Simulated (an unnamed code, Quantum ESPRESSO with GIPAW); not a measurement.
# How far relaxation moves the shieldings of SO2, part 2 of 2

Aim: relax the atoms and cell of SO2 and see how far that moves its NMR shieldings.

DFT, PBE, plane-wave PAW (pslibrary 1.0.0 recipes), relaxation.

So far. Step 2 (A first single point): The largest force, 2.05 eV/Å, shows that the atoms would still move at this level, mesh and basis. At 5.9 GPa the cell is away from the equilibrium volume of this level: left free, it would expand.

## Step 3: Relaxing the atoms

Cell and atoms are relaxed together, until forces and stress fall under their thresholds.

relax.in reads:

```
&control
  calculation = 'vc-relax'
  prefix = 'x'
  outdir = './tmp/'
  pseudo_dir = './'
  nstep = 50
  forc_conv_thr = 6.0d-04
  etot_conv_thr = 1.0d-05
/
&system
  ibrav = 0
  nat = 6
  ntyp = 2
  ecutwfc = 55
  ecutrho = 330
  nbnd = 18
/
&electrons
  conv_thr = 1.0d-08
  mixing_beta = 0.7
  electron_maxstep = 100
/
&ions
/
&cell
  press_conv_thr = 0.5
/
ATOMIC_SPECIES
  S 32.060 S.pbe-n-kjpaw_psl.1.0.0-gipaw.UPF
  O 15.999 O.pbe-n-kjpaw_psl.1.0.0-gipaw.UPF
CELL_PARAMETERS angstrom
  6.07000000 0.00000000 0.00000000
  0.00000000 2.97000000 3.07000000
  0.00000000 -2.97000000 3.07000000
ATOMIC_POSITIONS crystal
  S 0.50000000 0.50000000 0.50000000
  S 0.00000000 0.00000000 0.00000000
  O 0.64000000 0.46800000 0.76800000
  O 0.36000000 0.76800000 0.46800000
  O 0.86000000 0.96800000 0.26800000
  O 0.14000000 0.26800000 0.96800000
K_POINTS automatic
  3 4 4 0 0 0
```

The run is started by

```sh
$ mpirun -np 2 pw.x -nk 2 -in relax.in > relax.out
```

Output:

```text
using ibrav=0 with symmetry is DISCOURAGED, use correct ibrav instead

     bravais-lattice index     =            0
     lattice parameter (alat)  =      11.4706  a.u.
     unit-cell volume          =     746.9820 (a.u.)^3
     number of atoms/cell      =            6
     number of atomic types    =            2
     number of electrons       =        36.00
     number of Kohn-Sham states=           18
     kinetic-energy cutoff     =      55.0000  Ry
     charge density cutoff     =     330.0000  Ry
     scf convergence threshold =      1.0E-08
     mixing beta               =       0.7000
     number of iterations used =            8  plain     mixing
     energy convergence thresh.=      1.0E-05
     force convergence thresh. =      6.0E-04
     press convergence thresh. =      5.0E-01
     Exchange-correlation= SLA-PW-PBX-PBC
                           (   1   4   3   4   0   0   0)
     nstep                     =           50

     celldm(1)=  11.470638  celldm(2)=   0.000000  celldm(3)=   0.000000
     celldm(4)=   0.000000  celldm(5)=   0.000000  celldm(6)=   0.000000

     crystal axes: (cart. coord. in units of alat)
               a(1) = (   1.000000   0.000000   0.000000 )
               a(2) = (   0.000000   0.489292   0.505766 )
               a(3) = (   0.000000  -0.489292   0.505766 )

     reciprocal axes: (cart. coord. in units 2 pi/alat)
               b(1) = (  1.000000  0.000000 -0.000000 )
               b(2) = ( -0.000000  1.021886  0.988599 )
               b(3) = (  0.000000 -1.021886  0.988599 )

     PseudoPot. # 1 for S  read from file:
     ./S.pbe-n-kjpaw_psl.1.0.0-gipaw.UPF

     PseudoPot. # 2 for O  read from file:
     ./O.pbe-n-kjpaw_psl.1.0.0-gipaw.UPF

     atomic species   valence    mass     pseudopotential
     S                 6.00    32.06000     S ( 1.00)
     O                 6.00    15.99900     O ( 1.00)

      4 Sym. Ops. (no inversion) found ( 2 have fractional translation)

   Cartesian axes

     site n.     atom                  positions (alat units)
         1        S      tau(   1) = (   0.5000000   0.0000000   0.5057661  )
         2        S      tau(   2) = (   0.0000000   0.0000000   0.0000000  )
         3        O      tau(   3) = (   0.6400000  -0.1467875   0.6251269  )
         4        O      tau(   4) = (   0.3600000   0.1467875   0.6251269  )
         5        O      tau(   5) = (   0.8600000   0.3425041   0.6251269  )
         6        O      tau(   6) = (   0.1400000  -0.3425041   0.6251269  )

     number of k points=    14
                       cart. coord. in units 2pi/alat
        k(    1) = (   0.0000000   0.0000000   0.0000000), wk =   0.0416667
        k(    2) = (   0.0000000  -0.2554714   0.2471498), wk =   0.1666667
        k(    3) = (   0.0000000   0.5109428  -0.4942997), wk =   0.0833333
        k(    4) = (   0.0000000   0.0000000   0.4942997), wk =   0.0833333
        k(    5) = (   0.0000000   0.7664141  -0.2471498), wk =   0.1666667
        k(    6) = (   0.0000000   0.5109428  -0.0000000), wk =   0.0833333
        k(    7) = (   0.0000000   0.0000000  -0.9885993), wk =   0.0416667
        k(    8) = (   0.3333333   0.0000000   0.0000000), wk =   0.0833333
        k(    9) = (   0.3333333  -0.2554714   0.2471498), wk =   0.3333333
        k(   10) = (   0.3333333   0.5109428  -0.4942997), wk =   0.1666667
        k(   11) = (   0.3333333   0.0000000   0.4942997), wk =   0.1666667
        k(   12) = (   0.3333333   0.7664141  -0.2471498), wk =   0.3333333
        k(   13) = (   0.3333333   0.5109428  -0.0000000), wk =   0.1666667
        k(   14) = (   0.3333333   0.0000000  -0.9885993), wk =   0.0833333

     Dense  grid:    75715 G-vectors     FFT dimensions: (  72,  48,  48)

     Smooth grid:    41103 G-vectors     FFT dimensions: (  60,  40,  40)

     Check: negative core charge=   -0.000003

     Initial potential from superposition of free atoms

     starting charge      35.9999, renormalised to      36.0000
     Starting wfcs are   24 randomized atomic wfcs

     Self-consistent Calculation

     iteration #  1     ecut=    55.00 Ry     beta= 0.70
     Davidson diagonalization with overlap
     ethr =  1.00E-02,  avg # of iterations =  4.5

     total energy              =    -297.70066621 Ry
     estimated scf accuracy    <       1.86693594 Ry

     iteration #  2     ecut=    55.00 Ry     beta= 0.70
     Davidson diagonalization with overlap
     ethr =  5.19E-03,  avg # of iterations =  9.1

     total energy              =    -298.81186333 Ry
     estimated scf accuracy    <       1.85621915 Ry

     iteration #  3     ecut=    55.00 Ry     beta= 0.70
     Davidson diagonalization with overlap
     ethr =  5.16E-03,  avg # of iterations =  1.6

     total energy              =    -298.66132237 Ry
     estimated scf accuracy    <       0.53422060 Ry

     iteration #  4     ecut=    55.00 Ry     beta= 0.70
     Davidson diagonalization with overlap
     ethr =  1.48E-03,  avg # of iterations =  6.1

     total energy              =    -299.06622245 Ry
     estimated scf accuracy    <       0.05812002 Ry

     iteration #  5     ecut=    55.00 Ry     beta= 0.70
     Davidson diagonalization with overlap
     ethr =  1.61E-04,  avg # of iterations =  5.9

     total energy              =    -299.08002348 Ry
     estimated scf accuracy    <       0.05779200 Ry

     iteration #  6     ecut=    55.00 Ry     beta= 0.70
     Davidson diagonalization with overlap
     ethr =  1.61E-04,  avg # of iterations =  2.1

     total energy              =    -299.07683956 Ry
     estimated scf accuracy    <       0.01707897 Ry

     iteration #  7     ecut=    55.00 Ry     beta= 0.70
     Davidson diagonalization with overlap
     ethr =  4.74E-05,  avg # of iterations =  6.7

     total energy              =    -299.09316877 Ry
     estimated scf accuracy    <       0.00323632 Ry

     iteration #  8     ecut=    55.00 Ry     beta= 0.70
     Davidson diagonalization with overlap
     ethr =  8.99E-06,  avg # of iterations =  6.6

     total energy              =    -299.09550266 Ry
     estimated scf accuracy    <       0.01198741 Ry

     iteration #  9     ecut=    55.00 Ry     beta= 0.70
     Davidson diagonalization with overlap
     ethr =  8.99E-06,  avg # of iterations =  1.3

     total energy              =    -299.09426597 Ry
     estimated scf accuracy    <       0.01226849 Ry

     iteration # 10     ecut=    55.00 Ry     beta= 0.70
     Davidson diagonalization with overlap
     ethr =  8.99E-06,  avg # of iterations =  1.0

     total energy              =    -299.09277508 Ry
     estimated scf accuracy    <       0.01026089 Ry

     [... 281 further iterations ...]
[...]
total energy              =    -299.10736273 Ry
[...]
iteration # 59     ecut=    55.00 Ry     beta= 0.70
     Davidson diagonalization with overlap
     ethr =  5.99E-11,  avg # of iterations =  6.9

     total energy              =    -299.10736277 Ry
     estimated scf accuracy    <       0.00000013 Ry

     iteration # 60     ecut=    55.00 Ry     beta= 0.70
     Davidson diagonalization with overlap
     ethr =  5.99E-11,  avg # of iterations =  5.2

     total energy              =    -299.10736284 Ry
     estimated scf accuracy    <       0.00000026 Ry

     iteration # 61     ecut=    55.00 Ry     beta= 0.70
     Davidson diagonalization with overlap
     ethr =  5.99E-11,  avg # of iterations =  6.4

     total energy              =    -299.10736279 Ry
     estimated scf accuracy    <       0.00000055 Ry

     iteration # 62     ecut=    55.00 Ry     beta= 0.70
     Davidson diagonalization with overlap
     ethr =  5.99E-11,  avg # of iterations =  1.4

     total energy              =    -299.10736261 Ry
     estimated scf accuracy    <       0.00000044 Ry

     iteration # 63     ecut=    55.00 Ry     beta= 0.70
     Davidson diagonalization with overlap
     ethr =  5.99E-11,  avg # of iterations = 12.2

     End of self-consistent calculation
     [one-electron energies left out]

!    total energy              =    -299.10736270 Ry
     total all-electron energy =     -2198.697157 Ry
     estimated scf accuracy    <          5.6E-09 Ry

     The total energy is the sum of the following terms:
     one-electron contribution =    -112.18426868 Ry
     hartree contribution      =      70.44596786 Ry
     xc contribution           =     -39.74364883 Ry
     ewald contribution        =     -87.05070528 Ry
     one-center paw contrib.   =    -130.57470777 Ry

     convergence has been achieved in  63 iterations

     Forces acting on atoms (cartesian axes, Ry/au):

     atom    1 type  1   force =    -0.00000000    0.00000000    0.00014545
     atom    2 type  1   force =    -0.00000000    0.00000000    0.00014545
     atom    3 type  2   force =    -0.00008001   -0.00005879   -0.00007272
     atom    4 type  2   force =     0.00008001    0.00005879   -0.00007272
     atom    5 type  2   force =     0.00008001   -0.00005879   -0.00007272
     atom    6 type  2   force =    -0.00008001    0.00005879   -0.00007272

     Total force =     0.000321     Total SCF correction =     0.000027

     Computing stress (Cartesian axis) and pressure

          total   stress  (Ry/bohr**3)                   (kbar)     P=       -1.03
  -0.00000815  -0.00000000   0.00000000           -1.20       -0.00        0.00
   0.00000000  -0.00000944  -0.00000000            0.00       -1.39       -0.00
   0.00000000  -0.00000000  -0.00000347            0.00       -0.00       -0.51

     Rough estimate of the error that the scf leaves in this stress (largest component):     0.09 kbar

     WARNING: with the G-vectors of the final cell the stress error is     1.39 kbar (threshold  0.50)
     and the largest force  1.5E-04 Ry/bohr (threshold  6.0E-04). At least one is too large:
     relax again from the final structure, or raise ecutwfc

     XML data file, charge density, pseudopotentials, collected wavefunctions

   JOB DONE.
```

The steps of the relaxation:

| step | energy less that of the first step (eV) | largest force (eV/Å) | volume (Å³) |
| --- | --- | --- | --- |
| 1 | 0.0000 | 2.4031 | 110.69 |
| 2 | 0.1018 | 2.6386 | 114.53 |
| 3 | -0.1507 | 0.2260 | 112.37 |
| 4 | -0.1541 | 0.1131 | 112.64 |
| 5 | -0.1574 | 0.0385 | 113.13 |
| 6 | -0.1615 | 0.0302 | 113.93 |
| 7 | -0.1668 | 0.0976 | 115.22 |
| 8 | -0.1734 | 0.1665 | 117.25 |
| 9 | -0.1814 | 0.2300 | 120.45 |
| 10 | -0.1902 | 0.2691 | 125.50 |
| 11 | -0.1965 | 0.2186 | 130.49 |
| 12 | -0.1996 | 0.0961 | 133.46 |
| 13 | -0.2002 | 0.0180 | 133.93 |
| 14 | -0.2002 | 0.0134 | 133.42 |
| 15 | -0.2003 | 0.0031 | 133.21 |
| 16 | -0.2121 | 0.0037 | 133.21 |

| conventional cell, symmetrised | before | after | change |
| --- | --- | --- | --- |
| a (Å) | 6.070 | 6.430 | +5.9 % |
| b (Å) | 5.940 | 6.245 | +5.1 % |
| c (Å) | 6.140 | 6.634 | +8.1 % |
| volume (Å³/atom) | 18.45 | 22.20 | +20.3 % |

The atoms that moved most (Å, as changes of fractional coordinates times the final cell):

| atom | dx | dy | dz | length |
| --- | --- | --- | --- | --- |
| O5 | 0.040 | 0.030 | -0.008 | 0.050 |
| O3 | -0.040 | 0.030 | -0.008 | 0.050 |
| O4 | 0.040 | -0.030 | -0.008 | 0.050 |
| O6 | -0.040 | -0.030 | -0.008 | 0.050 |
| S2 | 0.000 | 0.000 | 0.017 | 0.017 |
| S1 | 0.000 | 0.000 | 0.017 | 0.017 |

Final coordinates:

```
S O
1.0
     6.42979    0.00000    0.00000
     0.00000    3.12270    3.31717
     0.00000   -3.12270    3.31717
S O
2 4
Direct
  0.50000 0.50250 0.50250
  0.00000 0.00250 0.00250
  0.63382 0.47155 0.76194
  0.36618 0.76194 0.47155
  0.86618 0.97155 0.26194
  0.13382 0.26194 0.97155
```

The relaxation ends with a largest force of 0.0037 eV/Å.

## Step 4: Shieldings on the relaxed structure

The current that a uniform magnetic field induces gives the shielding at each nucleus.

pw.x and gipaw.x (a patched development version of Quantum ESPRESSO), PBE, 55 Ry, mesh 3×4×4.

nmr.in reads:

```
&inputgipaw
  job = 'nmr'
  prefix = 'x'
  tmp_dir = './tmp/'
  restart_mode = 'from_scratch'
  verbosity = 'low'
  q_gipaw = 0.01
  spline_ps = .true.
  conv_threshold = 1.0d-14
  use_nmr_macroscopic_shape = .true.
  pawproj(1) = .true.
  pawproj(2) = .true.
/
```

The run is started by

```sh
$ mpirun -np 2 gipaw.x -nk 2 -in nmr.in > nmr.out
```

Output:

```text
[banner, memory and clock lines left out]
[a note of our patched build left out]

     Parallelizing q-star over 1 images

     IMPORTANT: XC functional enforced from input :
     Exchange-correlation= PBE
                           (   1   4   3   4   0   0   0)
     Any further DFT definition will be discarded
     Please, verify this is what you really want

     Check: negative core charge=   -0.000003
[...]
alpha_pv=     41.9822 eV

     spline_ps is .false., expect some extrapolation errors

     q-space interpolation up to    66.00 Rydberg

     GIPAW job: nmr
     NMR macroscopic correction: yes
             0.6667          0.0000          0.0000
             0.0000          0.6667          0.0000
             0.0000          0.0000          0.6667
[...]
Computing the magnetic susceptibility     isolve=0    ethr=  0.1000E-13
     Starting from scratch
     k-point #    1 of     7      pool #  1
[...]
End of magnetic susceptibility calculation

     f-sum rule (1st term):
[...]
Atom  4  O   pos: (  0.366180  0.141030  0.636368)  para_lq sigma:        -231.85
[...]
Atom  5  O   pos: (  0.866180  0.344632  0.636368)  para_lq sigma:        -231.85
[...]
Atom  6  O   pos: (  0.133820 -0.344632  0.636368)  para_lq sigma:        -231.85
[...]
Total NMR chemical shifts in ppm: ---------------------------------------
     (adopting the Simpson convention for anisotropy and asymmetry)-----------

     Atom  1  S   pos: (  0.500000  0.000000  0.518490)  Total sigma:        -317.27
[...]
S       1    anisotropy:   -403.25    eta:    0.5307
[...]
Atom  2  S   pos: (  0.000000 -0.000000  0.002584)  Total sigma:        -317.27
[...]
Atom  3  O   pos: (  0.633820 -0.141030  0.636368)  Total sigma:        -320.94
[...]
O       3    anisotropy:   -752.03    eta:    0.4520
[...]
Atom  4  O   pos: (  0.366180  0.141030  0.636368)  Total sigma:        -320.94
[...]
Atom  5  O   pos: (  0.866180  0.344632  0.636368)  Total sigma:        -320.94
[...]
Atom  6  O   pos: (  0.133820 -0.344632  0.636368)  Total sigma:        -320.94
[...]
```

Before and after, with the shape term (3.9 ppm in this log) taken off:

| site | atom no. | mean bond before (Å) | after (Å) | σ_iso before (ppm) | after (ppm) |
| --- | --- | --- | --- | --- | --- |
| S | 1 | 1.429 | 1.462 | -268.4 | -321.2 |
| O | 3 | 1.429 | 1.462 | -254.9 | -324.8 |

## Step 5: What came out

```
σ_iso of S : -321.2 ppm
σ_iso of O : -324.8 ppm
```

In words: The largest change of shielding is -69.9 ppm, on O. The largest move of an atom is 0.050 Å in the cell's frame. In PBE checks against another PAW code, field gradients made this way came out 2 to 6 % larger on O (three silicas and corundum) and 10 % smaller on Al (corundum alone). This build of gipaw.x prints that it is not audited and that its numbers are no references by themselves. The session's other runs are not shown; 1 of its 11 runs failed.

[Banner, clock, file and message-heading lines were taken out of the pw.x and gipaw.x logs.]

[Logs are printed without paths, hosts, clocks, repeated set-up lines and the standing remarks that a program may print on its own settings, such as how far it seeks lower states.]

[Hosts, paths, dates, database ids (printed as entryN), source tags and the programs' standing remarks are cut or masked in the printed files.]

[This study's Quantum ESPRESSO runs used a patched development version (8.0dev).]
